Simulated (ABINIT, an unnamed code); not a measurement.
## HgO (P3_121): G0W0 on several meshes in ABINIT

How does the mesh move the gap of HgO (P3_121)?

Program: ABINIT 10.8.3. Level of theory: PBEsol and many-body steps on it, plane waves. Results are calculated unless marked as measured.

**1. Starting point**

Symmetry: P3_121, No. 152, trigonal system. Conventional cell: a = 3.615 Å, b = 3.615 Å, c = 8.835 Å, α = 90.00°, β = 90.00°, γ = 120.00°. Nearest to Hg lie 2 O at 2.06 Å. Nearest to O lie 2 Hg at 2.06 Å. Farther neighbours and most contacts between anions are not listed.

Coordinates:

```cif
data_structure
_symmetry_space_group_name_H-M 'P 1'
_symmetry_Int_Tables_number 1
_cell_length_a 3.6150
_cell_length_b 3.6150
_cell_length_c 8.8354
_cell_angle_alpha 90.000
_cell_angle_beta 90.000
_cell_angle_gamma 120.000
_cell_volume 99.99
loop_
_atom_site_label
_atom_site_type_symbol
_atom_site_fract_x
_atom_site_fract_y
_atom_site_fract_z
_atom_site_occupancy
Hg1 Hg 0.24027 0.24027 0.50000 1
Hg2 Hg 0.00000 0.75973 0.16667 1
Hg3 Hg 0.75973 0.00000 0.83333 1
O4 O 0.54061 0.54061 0.00000 1
O5 O 0.00000 0.45939 0.66667 1
O6 O 0.45939 0.00000 0.33333 1
```

The cell and positions are those that the Materials Project relaxed with its own functionals (PBE, PBE+U or r2SCAN), kept fixed. Spin-orbit coupling is left out unless a step names it.

**2. Empty states on the mesh, 3×3×2 mesh, 369 bands**

This step: ABINIT 10.8.3; DFT, PBEsol, plane waves, norm-conserving pseudopotentials.

The sums over transitions need many empty states on a uniform mesh; this step solves for them.

Input file run.abi:

```
acell 3*1.0 Angstrom
rprim 
  3.614986260917 0.000000000021 0.000000000000
  -1.807493130477 3.130669936275 0.000000000000
  0.000000000000 0.000000000000 8.835367634000
ntypat 2
znucl 80 8
natom 6
typat 1 1 1 2 2 2
xred 
  0.240272300000 0.240272300000 0.500000000000
  0.000000000000 0.759727700000 0.166666666667
  0.759727700000 -0.000000000000 0.833333333333
  0.540606440000 0.540606440000 0.000000000000
  0.000000000000 0.459393560000 0.666666666667
  0.459393560000 -0.000000000000 0.333333333333
pp_dirpath "pseudos"
pseudos "Hg.upf, O.upf"
ecut 36
ngkpt 3 3 2
nshiftk 1
shiftk 0 0 0
kptopt 1
chksymbreak 0
iscf -2
irdden 1
istwfk *1
nband 369
nbdbuf 32
tolwfr 1e-09
nstep 60
prtvol 0
indata_prefix "in"
outdata_prefix "out"
tmpdata_prefix "tmp"
```

Launch:

```sh
$ OMP_NUM_THREADS=1 mpirun -n 8 abinit run.abi > log
```

Numbers of over 12 decimals in the logs are rounded to 6 here.

Output:

```text
.Version 10.8.3 of ABINIT. v10.8.2 released Aug 2026.

 Symmetries : space group P3_1 2 1 (#152); Bravais hP (primitive hexag.)
[... echo of the input left out ...]
== DATASET  1 ==================================================================
-   mpi_nproc: 8, omp_nthreads: 1 (-1 if OMP is not activated)
-    --> not optimal distribution: autoparal keyword recommended in input file <--

--- !DatasetInfo
iteration_state: {dtset: 1, }
dimensions: {natom: 6, nkpt: 6, mband: 369, nsppol: 1, nspinor: 1, nspden: 1, mpw: 6976, }
cutoff_energies: {ecut:  36.0, pawecutdg:  -1.0, }
[...]
4.46183    4.46184    4.48873    4.49882    4.49886    4.54077    4.54104    4.55494
   4.55576    4.55728    4.56712    4.58418    4.59078    4.59814    4.60279    4.60637
   4.61581
 prteigrs : prtvol=0 or 1, do not print more k-points.

== END DATASET(S) ==============================================================
================================================================================

 -outvars: echo values of variables after computation  --------
            nband         369
             nkpt           6
          spgroup         152
 [... the other variables as echoed above ...]

 Calculation completed.
```

Wall time 2.6 min (8 MPI ranks of Arm Neoverse V2, shared host); peak memory 0.85 GiB.

Numbers from this step:

- gap: 1.331 eV
- k of the valence top: 0.3333, 0, 0.5
- k of the conduction bottom: 0, 0, 0
- least direct gap: 1.362 eV
- k points computed: 6
- lowest point of the top converged band, above the valence top: 111.2540 eV

On this mesh the gap is 1.331 eV.

The density comes from a self-consistent run that is not shown.

**3. Screening, 3×3×2 mesh, 160 bands, screening to 141.5 eV**

The RPA dielectric matrix is built and inverted for each q.

This step: RPA screening on PBEsol, plane waves, norm-conserving pseudopotentials.

run.abi, as its differences from that of step 2:

```diff
@@ -24,10 +24,11 @@
 chksymbreak 0
-iscf -2
-irdden 1
 istwfk *1
-nband 369
-nbdbuf 32
-tolwfr 1e-09
-nstep 60
-prtvol 0
+occopt 1
+irdwfk 1
+optdriver 3
+nband 160
+ecuteps 5.2
+inclvkb 2
+awtr 1
+symchi 1
 indata_prefix "in"
```

Output:

```text
.Version 10.8.3 of ABINIT. v10.8.2 released Aug 2026.

 Symmetries : space group P3_1 2 1 (#152); Bravais hP (primitive hexag.)
[... echo of the input left out ...]
== DATASET  1 ==================================================================
-   mpi_nproc: 8, omp_nthreads: 1 (-1 if OMP is not activated)

--- !DatasetInfo
iteration_state: {dtset: 1, }
dimensions: {natom: 6, nkpt: 6, mband: 160, nsppol: 1, nspinor: 1, nspden: 1, mpw: 6976, }
cutoff_energies: {ecut:  36.0, pawecutdg:  -1.0, }
electrons: {nelect:   7.80000000E+01, charge:   0.00000000E+00, occopt:   1.00000000E+00, tsmear:   1.00000000E-02, }

 SCREENING: Calculation of the susceptibility and dielectric matrices

 Based on a program developped by R.W. Godby, V. Olevano, G. Onida, and L. Reining.
 Incorporated in ABINIT by V. Olevano, G.-M. Rignanese, and M. Torrent.
.Using double precision arithmetic ; gwpc =  8

[... cell and pseudopotentials left out ...]
--------------------------------------------------------------------------------

 ==== K-mesh for the wavefunctions ====
 Number of points in the irreducible wedge :     6
[... list of points left out ...]
 Together with  6 symmetry operations and time-reversal symmetry
 yields    18 points in the full Brillouin Zone.

 ==== Q-mesh for the screening function ====
 Number of points in the irreducible wedge :     6
[... list of points left out ...]
 Together with  6 symmetry operations and time-reversal symmetry
 yields    18 points in the full Brillouin Zone.

 setmesh: FFT mesh size selected  =    25x   25x   72
          total number of points  =        45000

 vcoul_init : cutoff-mode = AUXILIARY_FUNCTION
 q-points for optical limit:   1
     1)      0.000010    0.000020    0.000030

- screening: taking advantage of time-reversal symmetry
- Maximum band index for partially occupied states nbvw = 39
- Remaining bands to be divided among processors   nbcw = 121
- Number of bands treated by each node ~15

 Number of electrons calculated from density =   78.0000; Expected =   78.0000
 average of density, n =  0.115592
 r_s =    1.2735
 omega_plasma =   32.7960 [eV]

 calculating chi0 at frequencies [eV] :
  1    0.000000E+00    0.000000E+00
  2    0.000000E+00    3.279596E+01

--------------------------------------------------------------------------------
  q-point number  1        q = ( 0.000000, 0.000000, 0.000000) [r.l.u.]
--------------------------------------------------------------------------------
[... chi0 elements left out ...]
 For q-point:  0.000010 0.000020 0.000030
  dielectric constant =   5.6527
  dielectric constant without local fields =   6.6897

  Average fulfillment of the sum rule on Im[epsilon] for q-point    1 :     65.37  [%]
[... wings left out ...]
  q-point number  2        q = ( 0.333333, 0.000000, 0.000000) [r.l.u.]
--------------------------------------------------------------------------------
[... chi0 elements left out ...]
  Average fulfillment of the sum rule on Im[epsilon] for q-point    2 :     66.21  [%]

 [... 4 further q-points ...]
```

The job ended after 62 s (8 MPI ranks; peak memory 3.2 GiB; 8.2 min of CPU time).

Numbers from this step:

```
ε∞ with local fields, on this mesh, along the program's q direction : 5.653
the same without local fields                                       : 6.690
plasma frequency                                                    : 32.80 eV
plane waves in the screening matrix                                 : 413
```

Local fields lower ε∞ by 16 %. On a Γ-centred mesh this coarse the value itself is usually too large, while a short band sum pulls it down.

**4. 3×3×2**

The self-energy is evaluated for the states that the input lists, and the levels follow from it, in one-shot runs by the linearised quasiparticle equation.

This step: G0W0 on PBEsol, plane waves, norm-conserving pseudopotentials.

run.abi, as its differences from that of step 3:

```diff
@@ -27,8 +27,17 @@
 irdwfk 1
-optdriver 3
+optdriver 4
 nband 160
+gwcalctyp 0
+ecutsigx 36
+symsigma 1
+nkptgw 2
+kptgw 
+  0.3333333333 0.0000000000 0.5000000000
+  0.0000000000 0.0000000000 0.0000000000
+bdgw 
+  38 41
+  38 42
 ecuteps 5.2
-inclvkb 2
-awtr 1
-symchi 1
+irdscr 1
+ppmodel 1
 indata_prefix "in"
```

Output:

```text
.Version 10.8.3 of ABINIT. v10.8.2 released Aug 2026.

 Symmetries : space group P3_1 2 1 (#152); Bravais hP (primitive hexag.)
[... echo of the input left out ...]
== DATASET  1 ==================================================================
-   mpi_nproc: 8, omp_nthreads: 1 (-1 if OMP is not activated)

--- !DatasetInfo
iteration_state: {dtset: 1, }
dimensions: {natom: 6, nkpt: 6, mband: 160, nsppol: 1, nspinor: 1, nspden: 1, mpw: 6976, }
cutoff_energies: {ecut:  36.0, pawecutdg:  -1.0, }
electrons: {nelect:   7.80000000E+01, charge:   0.00000000E+00, occopt:   1.00000000E+00, tsmear:   1.00000000E-02, }

 SIGMA: Calculation of the GW corrections

 Based on a program developped by R.W. Godby, V. Olevano, G. Onida, and L. Reining.
 Incorporated in ABINIT by V. Olevano, G.-M. Rignanese, and M. Torrent.
.Using double precision arithmetic ; gwpc =  8

[... cell and pseudopotentials left out ...]
--------------------------------------------------------------------------------

 ==== K-mesh for the wavefunctions ====
 Number of points in the irreducible wedge :     6
[... list of points left out ...]
 Together with  6 symmetry operations and time-reversal symmetry
 yields    18 points in the full Brillouin Zone.

 ==== Q-mesh for screening function ====
 Number of points in the irreducible wedge :     6
[... list of points left out ...]
 Together with  6 symmetry operations and time-reversal symmetry
 yields    18 points in the full Brillouin Zone.

 vcoul_init : cutoff-mode = AUXILIARY_FUNCTION
 q-points for optical limit:   1
     1)      0.000010    0.000020    0.000030
 setmesh: FFT mesh size selected  =    32x   32x   96
          total number of points  =        98304

 Number of electrons calculated from density =   78.0000; Expected =   78.0000
 average of density, n =  0.115592
 r_s =    1.2735
 omega_plasma =   32.7960 [eV]

 === KS Band Gaps ===
  >>>> For spin  1
   Minimum direct gap =   1.3621 [eV], located at k-point      :   0.0000  0.0000  0.0000
   Fundamental gap    =   1.3316 [eV], Top of valence bands at :   0.3333  0.0000  0.5000
                                       Bottom of conduction at :   0.0000  0.0000  0.0000
 SIGMA fundamental parameters:
 PLASMON POLE MODEL  1
 number of plane-waves for SigmaX                 6939
 number of plane-waves for SigmaC and W            413
 number of plane-waves for wavefunctions          6939
 number of bands                                   160
 number of independent spin polarizations            1
 number of spinorial components                      1
 number of k-points in IBZ                           6
 number of q-points in IBZ                           6
 number of symmetry operations                       6
 number of k-points in BZ                           18
 number of q-points in BZ                           18
 number of frequencies for dSigma/dE                 9
 frequency step for dSigma/dE [eV]                0.25
 number of omega for Sigma on real axis              0
 max omega for Sigma on real axis  [eV]           0.00
 zcut for avoiding poles [eV]                     0.10

 EPSILON^-1 parameters (SCR file):
 dimension of the eps^-1 matrix on file            413
 dimension of the eps^-1 matrix used               413
 number of plane-waves for wavefunctions          6939
 number of bands                                   160
 number of q-points in IBZ                           6
 number of frequencies                               2
 number of real frequencies                          1
 number of imag frequencies                          1

 matrix elements of self-energy operator (all in [eV])

 Perturbative Calculation

--- !SelfEnergy_ee
iteration_state: {dtset: 1, }
kpoint     : [   0.333,    0.000,    0.500, ]
spin       : 1
KS_gap     :    2.959
QP_gap     :    4.094
Delta_QP_KS:    1.135
data: !SigmaeeData |
     Band     E0 <VxcDFT>   SigX SigC(E0)      Z dSigC/dE  Sig(E)    E-E0       E
       38   4.864 -19.910 -24.440   4.668   0.782  -0.278 -19.801   0.108   4.972
       39   5.468 -20.469 -24.876   4.619   0.784  -0.276 -20.303   0.166   5.634
       40   8.426 -17.785 -13.726  -2.458   0.813  -0.230 -16.484   1.302   9.728
       41   8.630 -16.635 -12.648  -2.507   0.815  -0.227 -15.428   1.206   9.837

--- !SelfEnergy_ee
iteration_state: {dtset: 1, }
kpoint     : [   0.000,    0.000,    0.000, ]
spin       : 1
KS_gap     :    1.362
QP_gap     :    2.351
Delta_QP_KS:    0.989
data: !SigmaeeData |
     Band     E0 <VxcDFT>   SigX SigC(E0)      Z dSigC/dE  Sig(E)    E-E0       E
       38   5.437 -20.565 -25.239   4.950   0.776  -0.289 -20.351   0.214   5.651
       39   5.437 -20.565 -25.239   4.950   0.776  -0.289 -20.351   0.214   5.651
       40   6.799 -20.737 -18.625  -0.612   0.802  -0.247 -19.535   1.203   8.002
       41   8.898 -16.825 -12.687  -2.644   0.816  -0.226 -15.606   1.219  10.118
       42   8.898 -16.825 -12.687  -2.644   0.816  -0.226 -15.606   1.219  10.118

== END DATASET(S) ==============================================================
================================================================================

 -outvars: echo values of variables after computation  --------
           etotal      0.0000000000E+00
            nband         160
             nkpt           6
          spgroup         152
 [... the other variables as echoed above ...]

 Calculation completed.
```

It took 14 s on 8 MPI ranks; peak memory 2 GiB; 1.9 min of CPU time.

This step gave:

| Quantity | Value |
| --- | --- |
| G0W0 gap on the points computed | 2.351 eV |
| starting gap on the mesh | 1.331 eV |
| k of the valence top | 0, 0, 0 |
| k of the conduction bottom | 0, 0, 0 |
| Z at the valence top | 0.776 |
| Z at the conduction bottom | 0.802 |
| least direct G0W0 gap on the computed points | 2.351 eV |

The gap on the mesh goes from 1.33 eV to 2.35 eV, a correction of +1.02 eV.

**5. Empty states on the mesh, 3×3×1 mesh, 176 bands**

This step: DFT, PBEsol, plane waves, norm-conserving pseudopotentials.

run.abi, as its differences from that of step 4:

```diff
@@ -19,3 +19,3 @@
 ecut 36
-ngkpt 3 3 2
+ngkpt 3 3 1
 nshiftk 1
@@ -24,20 +24,10 @@
 chksymbreak 0
+iscf -2
+irdden 1
 istwfk *1
-occopt 1
-irdwfk 1
-optdriver 4
-nband 160
-gwcalctyp 0
-ecutsigx 36
-symsigma 1
-nkptgw 2
-kptgw 
-  0.3333333333 0.0000000000 0.5000000000
-  0.0000000000 0.0000000000 0.0000000000
-bdgw 
-  38 41
-  38 42
-ecuteps 5.2
-irdscr 1
-ppmodel 1
+nband 176
+nbdbuf 16
+tolwfr 1e-09
+nstep 60
+prtvol 0
 indata_prefix "in"
```

Output:

```text
.Version 10.8.3 of ABINIT. v10.8.2 released Aug 2026.

 Symmetries : space group P3_1 2 1 (#152); Bravais hP (primitive hexag.)
[... echo of the input left out ...]
== DATASET  1 ==================================================================
-   mpi_nproc: 8, omp_nthreads: 1 (-1 if OMP is not activated)
-    --> not optimal distribution: autoparal keyword recommended in input file <--

--- !DatasetInfo
iteration_state: {dtset: 1, }
dimensions: {natom: 6, nkpt: 3, mband: 176, nsppol: 1, nspinor: 1, nspden: 1, mpw: 6976, }
cutoff_energies: {ecut:  36.0, pawecutdg:  -1.0, }
[...]
2.39816    2.39816    2.41690    2.41690    2.42510    2.44383    2.44383    2.45789
   2.47226    2.48122    2.48122    2.48310    2.48311    2.52925    2.53922    2.54713
 prteigrs : prtvol=0 or 1, do not print more k-points.

== END DATASET(S) ==============================================================
================================================================================

 -outvars: echo values of variables after computation  --------
            nband         176
             nkpt           3
          spgroup         152
 [... the other variables as echoed above ...]

 Calculation completed.
```

It took 45 s on 8 MPI ranks; peak memory 0.65 GiB.

This step gave:

```yaml
gap: 1.362 eV
k_of_the_valence_top: 0, 0, 0
k_of_the_conduction_bottom: 0, 0, 0
least_direct_gap: 1.362 eV
k_points_computed: 3
lowest_point_of_the_top_converged_band_above_the_valence_top: 59.7788 eV
```

On this mesh the gap is 1.362 eV.

**6. Screening, 3×3×1 mesh, 160 bands, screening to 141.5 eV**

This step: RPA screening on PBEsol, plane waves, norm-conserving pseudopotentials.

run.abi, as its differences from that of step 5:

```diff
@@ -24,10 +24,11 @@
 chksymbreak 0
-iscf -2
-irdden 1
 istwfk *1
-nband 176
-nbdbuf 16
-tolwfr 1e-09
-nstep 60
-prtvol 0
+occopt 1
+irdwfk 1
+optdriver 3
+nband 160
+ecuteps 5.2
+inclvkb 2
+awtr 1
+symchi 1
 indata_prefix "in"
```

Output:

```text
.Version 10.8.3 of ABINIT. v10.8.2 released Aug 2026.

 Symmetries : space group P3_1 2 1 (#152); Bravais hP (primitive hexag.)
[... echo of the input left out ...]
== DATASET  1 ==================================================================
-   mpi_nproc: 8, omp_nthreads: 1 (-1 if OMP is not activated)

--- !DatasetInfo
iteration_state: {dtset: 1, }
dimensions: {natom: 6, nkpt: 3, mband: 160, nsppol: 1, nspinor: 1, nspden: 1, mpw: 6976, }
cutoff_energies: {ecut:  36.0, pawecutdg:  -1.0, }
electrons: {nelect:   7.80000000E+01, charge:   0.00000000E+00, occopt:   1.00000000E+00, tsmear:   1.00000000E-02, }

 SCREENING: Calculation of the susceptibility and dielectric matrices

 Based on a program developped by R.W. Godby, V. Olevano, G. Onida, and L. Reining.
 Incorporated in ABINIT by V. Olevano, G.-M. Rignanese, and M. Torrent.
.Using double precision arithmetic ; gwpc =  8

[... cell and pseudopotentials left out ...]
--------------------------------------------------------------------------------

 ==== K-mesh for the wavefunctions ====
 Number of points in the irreducible wedge :     3
[... list of points left out ...]
 Together with  6 symmetry operations and time-reversal symmetry
 yields     9 points in the full Brillouin Zone.

 ==== Q-mesh for the screening function ====
 Number of points in the irreducible wedge :     3
[... list of points left out ...]
 Together with  6 symmetry operations and time-reversal symmetry
 yields     9 points in the full Brillouin Zone.

 setmesh: FFT mesh size selected  =    25x   25x   72
          total number of points  =        45000

 vcoul_init : cutoff-mode = AUXILIARY_FUNCTION
 q-points for optical limit:   1
     1)      0.000010    0.000020    0.000030

- screening: taking advantage of time-reversal symmetry
- Maximum band index for partially occupied states nbvw = 39
- Remaining bands to be divided among processors   nbcw = 121
- Number of bands treated by each node ~15

 Number of electrons calculated from density =   78.0000; Expected =   78.0000
 average of density, n =  0.115592
 r_s =    1.2735
 omega_plasma =   32.7960 [eV]

 calculating chi0 at frequencies [eV] :
  1    0.000000E+00    0.000000E+00
  2    0.000000E+00    3.279596E+01

--------------------------------------------------------------------------------
  q-point number  1        q = ( 0.000000, 0.000000, 0.000000) [r.l.u.]
--------------------------------------------------------------------------------
[... chi0 elements left out ...]
 For q-point:  0.000010 0.000020 0.000030
  dielectric constant =   5.4959
  dielectric constant without local fields =   6.5484

  Average fulfillment of the sum rule on Im[epsilon] for q-point    1 :     65.40  [%]
[... wings left out ...]
  q-point number  2        q = ( 0.333333, 0.000000, 0.000000) [r.l.u.]
--------------------------------------------------------------------------------
[... chi0 elements left out ...]
  Average fulfillment of the sum rule on Im[epsilon] for q-point    2 :     66.24  [%]

 [... 1 further q-points ...]
```

Elapsed: 21 s, on 8 MPI ranks; peak memory 2.2 GiB.

This step gave:

- ε∞ with local fields, on this mesh, along the program's q direction: 5.496
- the same without local fields: 6.548
- plasma frequency: 32.80 eV
- plane waves in the screening matrix: 413

(Continued in part 2 of 2.)

[Paths, hosts, dates, memory and timing lines, banners, echoed tables and standing remarks are left out of the program output.]

[Logs are printed without paths, hosts, clocks, repeated set-up lines and the standing remarks that a program may print on its own settings, such as how far it seeks lower states.]

[Runs of the session that timed out or met a known fault of the program may be left out.]

[Hosts, paths, dates, database ids (printed as entryN), source tags and the programs' standing remarks are cut or masked in the printed files.]

[G0W0 gaps are taken among the corrected bands and points alone; a level outside them can change the order at an edge.]

[Where the unnamed code stands beside ABINIT at settings called matched, ABINIT's density can come from a denser mesh and the files from another edition; pairs whose starting gaps differed by over 0.03 eV were left out, so agreement reads better than it is.]
